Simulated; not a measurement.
## LuN (Fm-3m): heat capacity C_V against temperature, fitted and tested on a withheld row

System: LuN (Fm-3m), 1 Lu and 1 N in the cell. Cell as run: a = 3.325, b = 3.325, c = 3.325 Å, angles 60.0, 60.0, 60.0°, 2 atoms. From the study “LuN (Fm-3m): from the cell to its phonons”.

Method: DFT PBEsol, scalar-relativistic, plane waves, PAW; PAW set soft_1. Settings shared by all rows: cutoff 420 eV, 16×16×16 k-mesh, 4×4×4 q-mesh, Methfessel-Paxton occupations, smearing width 0.2 eV, PAW set soft 1. The program's warnings: eigensolver not converged. Spin-orbit coupling is left out, which can matter for the heavy elements here. A phonon run warned that its eigensolver left some bands unconverged in a pass. These are harmonic frequencies at zero temperature: anharmonic shifts, linewidths and thermal expansion are left out.

Harmonic thermodynamic functions per atom, from the density of states. Interpolated from a 4×4×4 q mesh.

The table, with one value held back:

```tsv
temperature (K)	heat capacity C_V (J/mol-atom/K)
0	0.00
50	4.25
100	10.08
200	17.20
300	20.65
400	22.30
500	23.18
600	23.69
700	24.01
800	24.22
900	24.37
1000	?
```

Q: Choose a law, fit it, and give the withheld heat capacity C_V (temperature = 1000 K).

**Law.** At high temperature the harmonic heat capacity approaches 3R as C_V = 3R (1 − Θ²/20T² + b/T⁴), a parabola in 1/T², with Θ the second-moment Debye temperature. Only rows above 0.85 × 3R are used. In symbols, C_V = c0 + c1 w + c2 w², w = 10⁴/T², with heat capacity C_V in J/mol-atom/K.

**Fit.** Least squares on 6 rows gives c0 = 24.9384, c1 = -47.1038 and c2 = 78.2595.

```tsv
temperature (K)	w	computed	fit	computed − fit
400	0.0625	22.30	22.300	0.000
500	0.04	23.18	23.179	0.001
600	0.027778	23.69	23.690	0.000
700	0.020408	24.01	24.010	0.000
800	0.015625	24.22	24.222	-0.002
900	0.012346	24.37	24.369	0.001
```

The intercept, 24.94, stands against 3R = 24.94 J/(mol K). From the linear term, Θ = √(−20 × 10⁴ c1 / c0) = 615 K.

**Prediction.** At temperature = 1000 K, w = 0.01, so the law predicts 24.475 J/mol-atom/K. The computed value is 24.47 J/mol-atom/K, within one unit of its last digit of the prediction. The row lies beyond the fitted rows, so this is an extrapolation. The miss is of the size of the rounding of the printed values.

Measured cost: 7.1 min on 4 threads of Arm Neoverse V2, shared host (DFPT phonons, PBEsol, LuN, 2 atoms, k-mesh 16×16×16, cutoff 420 eV, q-mesh 4×4×4).

[Logs are printed without paths, hosts, clocks, repeated set-up lines and the standing remarks that a program may print on its own settings, such as how far it seeks lower states.]

[Hosts, paths, dates, database ids (printed as entryN), source tags and the programs' standing remarks are cut or masked in the printed files.]
